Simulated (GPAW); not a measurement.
# Calculated records

```json
{"subject": "Quasiparticle gap of TlBiS2 (R-3m) in GPAW", "lattice_ang": [[2.0521, 1.1848, 7.2907], [-2.0521, 1.1848, 7.2907], [0.0, -2.3695, 7.2907]], "atoms": [["Tl", 0.5, 0.5, 0.5], ["Bi", 0.0, 0.0, 0.0], ["S", 0.2624, 0.2624, 0.2624], ["S", 0.7376, 0.7376, 0.7376]], "method": "DFT, LDA, plane waves, PAW (and 1 further level or step)", "program": "GPAW 26.7.0", "settings_of_one_run": "cutoff 450 eV, GPAW PAW setups 1.2.1 data release, 4×4×4 k-mesh, nbands 71", "cost": "3 runs, 3.5 min in all on 4 MPI ranks of Arm Neoverse V1, shared host (the runs of this entry)", "notes": "The cell and positions come from the Crystallography Open Database and are kept as given unless a step says otherwise. Limits: no spin-orbit coupling. Bands and cutoff are finite, so the gap is not at the basis limit. The miss can reach some tenths of an eV and take either sign; the mesh is an error of its own. With atoms this heavy and so narrow a gap, spin-orbit coupling can invert the bands. These scalar-relativistic gaps are then model values, not to be set against experiment, and a spin-orbit change taken from DFT can’t simply be added.", "results": {"lda_gap": "0.19 eV, direct", "g0w0_gap_on_the_mesh": "0.22 eV", "gw_settings": "4×4×4 mesh, 61 bands, screening to 40 eV, Godby-Needs plasmon pole", "known_limits": "not at the basis limit; model gap, bands may invert with spin-orbit coupling; no spin-orbit coupling"}}
```

[Paths, hosts, dates, memory and timing lines, banners, echoed tables and standing remarks are left out of the program output.]

[Logs are printed without paths, hosts, clocks, repeated set-up lines and the standing remarks that a program may print on its own settings, such as how far it seeks lower states.]

[Runs of the session that timed out or met a known fault of the program may be left out.]

[Hosts, paths, dates, database ids (printed as entryN), source tags and the programs' standing remarks are cut or masked in the printed files.]
